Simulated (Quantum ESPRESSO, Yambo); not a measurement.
Two runs on SiC (F-43m).

```xyz
2
Lattice="0.0000 2.1790 2.1790 2.1790 0.0000 2.1790 2.1790 2.1790 0.0000" Properties=species:S:1:pos:R:3 pbc="T T T"
Si    0.0000    0.0000    0.0000
C     1.0895    1.0895    1.0895
```

The cell and positions come from the Crystallography Open Database and are kept as given unless a step says otherwise.

The first (Yambo, G0W0 on PBE, norm-conserving files, 8×8×8 mesh, 103 bands, screening to 231.3 eV, Godby-Needs plasmon pole) moved the gap on the mesh from 1.36 eV to 2.11 eV.

**Question.** What gap does the second give (Yambo, G0W0 on PBE, norm-conserving files, 8×8×8 mesh, 248 bands, screening to 353.7 eV, Godby-Needs plasmon pole)?

2.18 eV, that is +0.07 eV from the first. More bands and a higher cutoff deepen the correlation part, unequally for the two edges.

In the G0W0 run levels were corrected at 2 k points alone, so a gap called «on the mesh» is the least over those, and an edge elsewhere would be missed.

Measured cost of this study's runs, whether or not they are used above (PBE, SiC, 2 atoms, k-mesh 8×8×8, cutoff 74 Ry), all on 8 MPI ranks of Arm Neoverse V1, shared host:

| program | run | bands | wall time |
| --- | --- | --- | --- |
| Quantum ESPRESSO's pw.x | SCF | – | 1.6 s |
| Quantum ESPRESSO's pw.x | states at fixed density | 248 | 26 s |

Each time is that of one step. Some steps read the files of earlier runs, which need not all be listed here.

[Paths, hosts, dates, memory and timing lines, banners, echoed tables and standing remarks are left out of the program output.]

[Logs are printed without paths, hosts, clocks, repeated set-up lines and the standing remarks that a program may print on its own settings, such as how far it seeks lower states.]

[Runs of the session that timed out or met a known fault of the program may be left out.]

[Hosts, paths, dates, database ids (printed as entryN), source tags and the programs' standing remarks are cut or masked in the printed files.]

[This study's Quantum ESPRESSO runs used version 7.5.]
